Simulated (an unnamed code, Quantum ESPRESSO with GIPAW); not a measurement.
# Working through the 25Mg shielding tensor of MgO

A GIPAW calculation (PBE, plane-wave PAW, Quantum ESPRESSO with GIPAW in a patched development version; no macroscopic shape term) gives this shielding tensor, in ppm and Cartesian axes, for one Mg site of MgO (atom 1; MgO4; site symmetry 3m):

```
    511.10        0.00        0.00
      0.00      511.10        0.00
      0.00        0.00      495.62
```

The cell is the P6_3mc form of a database entry, atoms and cell relaxed, static and at 0 K.

**Task.** Find the isotropic shielding, the principal values, span and skew, and the reduced anisotropy and asymmetry.

1. The isotropic value is a third of the trace: (511.10 + 511.10 + 495.62) / 3 = 505.9 ppm.

2. Line positions depend to first order on the symmetric part alone, (σ + σᵀ)/2, which here differs from the tensor by rounding at most. Less the isotropic value it is

```
      5.16        0.00        0.00
      0.00        5.16        0.00
      0.00        0.00      -10.32
```

3. For this traceless matrix D, let p = tr(D²)/6 = 26.63 and q = det(D)/2 = -137.4. With φ = arccos(q / p^(3/2)) / 3 = 60.00°, the eigenvalues are 2√p cos(φ + 120°·m): 5.2, 5.2 and -10.3. So σ11 = 495.6, σ22 = 511.1 and σ33 = 511.1 ppm.

4. Span Ω = σ33 − σ11 = 15.5 ppm. Skew κ = 3(σ_iso − σ22)/Ω = -1.00.

5. In the Haeberlen order, zz is the value farthest from σ_iso (495.6), yy the nearest (511.1). The reduced anisotropy is σ_zz − σ_iso = -10.3 ppm and η = (σ_yy − σ_xx)/(σ_zz − σ_iso) = 0.00. η = 0 and κ = ±1 follow from the axis through the site.

6. From the shielding alone, a static powder pattern of a rigid site is 15.5 ppm wide, with its peak 0.0 ppm from the most shielded edge; the quadrupolar coupling of this nucleus reshapes it and can swamp it.

Measured cost of this study's runs, whether or not they are used above (PBE, MgO, 4 atoms, k-mesh 6×6×4, cutoff 65 Ry), all on 2 MPI ranks of Arm Neoverse N1, shared host:

| program | run | wall time |
| --- | --- | --- |
| Quantum ESPRESSO's pw.x | SCF | 60 s |
| Quantum ESPRESSO's gipaw.x | NMR shieldings | 10 min |

Each time is that of one step. Some steps read the files of earlier runs, which need not all be listed here.

[Banner, clock, file and message-heading lines were taken out of the pw.x and gipaw.x logs.]

[Logs are printed without paths, hosts, clocks, repeated set-up lines and the standing remarks that a program may print on its own settings, such as how far it seeks lower states.]

[Hosts, paths, dates, database ids (printed as entryN), source tags and the programs' standing remarks are cut or masked in the printed files.]

[This study's Quantum ESPRESSO runs used a patched development version (8.0dev).]
